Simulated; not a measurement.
## Glassy nearly rigid carbon at 4800 K (160 atoms): cheaper and dearer calculations compared

The cell holds 160 atoms: 160 C. Its edges and angles: a = 12.112 Å, b = 12.112 Å, c = 12.112 Å, α = 90.0°, β = 90.0°, γ = 90.0°. 160 atoms (160 C) placed at random at 1.8 g/cm^3, melted at 5500 K for 10 ps at fixed volume with the LCBOP (Los and Fasolino, Phys. Rev. B 68, 024107 (2003)). Snapshot at the end of a hold of 5 ps at 4800 K and fixed volume.

| Quantity | Value |
| --- | --- |
| method | Kohn-Sham DFT, PBE, PAW (set soft_2), plane waves (and 4 further levels or steps) |
| program | unnamed code |
| settings of one run | cutoff 420 eV, 1×1×1 k-mesh, Fermi-Dirac occupations, smearing width 0.05 eV |
| cost | 9 runs, 15 min in all on 4 threads of Arm Neoverse V2, shared host (the runs of this entry) |
| notes | One k-point samples the zone, so gaps and level spacings can miss the band edges. The program’s warnings: xc potential rough in thin density. At 160 atoms the run with support functions medium takes roughly 4.0 times the time of plane waves (whose run also made extra analyses, so the like-for-like ratio is larger), in 23 SCF cycles against 13. In the reference run: 9 levels are partly filled, by over 2 % (at Γ alone): no clear gap opens at this level. Levels of broken or missing bonds inside a gap of the host would look the same. The pressure of -12 GPa is that of one thermal frame, in which the classical model’s bond lengths enter as well as the volume, without the kinetic term. Sampling is at Γ alone, for a cell whose shortest periodic width is 12 Å, which is coarse for a cell with partly filled levels. |
| free energy per atom | -249.3569 eV/atom |
| pressure | -11.64 GPa |
| r.m.s. force component | 3.238 eV/Å |
| wall time of the 9 DFT runs | 15 min |

No finished run tests a higher cutoff or a denser k-mesh on its own, so convergence there is open, and in a cell without a clear gap sampling can be the largest error. Of the numerical variants, support functions medium (0.064 %) and cutoff 350 eV (0.71 %) stay within 1 % of the reference; cutoff 250 eV (9.6 %) lies over 1 %. Accuracy low had no effect here: forces stay within 0.002 meV/Å and the energy within 0.002 meV/atom.

[Hosts, paths, dates, database ids (printed as entryN), source tags and the programs' standing remarks are cut or masked in the printed files.]
